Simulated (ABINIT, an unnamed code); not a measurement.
Two runs on CdS (Greenockite).

The database entry behind the starting cell differs from later determinations by our own check (about 0.35 % long), so it need not match the best structure at ambient conditions.

```
Cd S
1.0
     4.15000    0.00000    0.00000
    -2.07500    3.59401    0.00000
     0.00000    0.00000    6.73700
Cd S
2 2
Direct
  0.33333 0.66667 0.00000
  0.66667 0.33333 0.50000
  0.33333 0.66667 0.37500
  0.66667 0.33333 0.87500
```

The cell and positions come from the Crystallography Open Database and are kept as given unless a step says otherwise.

The first (ABINIT, G0W0 on PBE, norm-conserving files, 3×3×2 mesh, 192 bands, screening to 141.5 eV, Godby-Needs plasmon pole) moved the gap on the mesh from 1.18 eV to 2.02 eV.

**Question.** What gap does the second give (unnamed code, G0W0 on PBE, norm-conserving files, 3×3×2 mesh, 192 bands, screening to 141.5 eV, Godby-Needs plasmon pole)?

2.00 eV, that is −0.02 eV from the first. The unnamed code solves the quasiparticle equation, where the first program linearises it; linearised, the unnamed code gives 1.998 eV. The starting gaps are 1.175 eV and 1.175 eV, so the corrections differ by −0.022 eV. No run here separates the causes.

In the G0W0 run levels were corrected at 1 k point alone, so a gap called «on the mesh» is the least over those, and an edge elsewhere would be missed.

The 3×3×2 mesh is coarse for this cell (its supercell is 12 Å along the shortest edge). The RPA ε∞ on it, from the PBE start, is 11.92 and 13.57; such meshes misread the long-range screening, most where the gap is narrow.

Measured cost of this study's runs, whether or not they are used above (PBE, CdS, 4 atoms), on shared hosts:

| program | run | k-mesh | cutoff | bands | empty bands | screening cutoff | frequencies | hardware | wall time |
| --- | --- | --- | --- | --- | --- | --- | --- | --- | --- |
| unnamed code | G0W0 | 3×3×2 | 1278.9 eV | – | 166 | 141.5 eV | plasmon pole | 4 threads of Arm Neoverse V1 | 35 s |

Each time is that of one step. Some steps read the files of earlier runs, which need not all be listed here.

[Paths, hosts, dates, memory and timing lines, banners, echoed tables and standing remarks are left out of the program output.]

[Logs are printed without paths, hosts, clocks, repeated set-up lines and the standing remarks that a program may print on its own settings, such as how far it seeks lower states.]

[Runs of the session that timed out or met a known fault of the program may be left out.]

[Hosts, paths, dates, database ids (printed as entryN), source tags and the programs' standing remarks are cut or masked in the printed files.]

[G0W0 gaps are taken among the corrected bands and points alone; a level outside them can change the order at an edge.]

[Where the unnamed code stands beside ABINIT at settings called matched, ABINIT's density can come from a denser mesh and the files from another edition; pairs whose starting gaps differed by over 0.03 eV were left out, so agreement reads better than it is.]
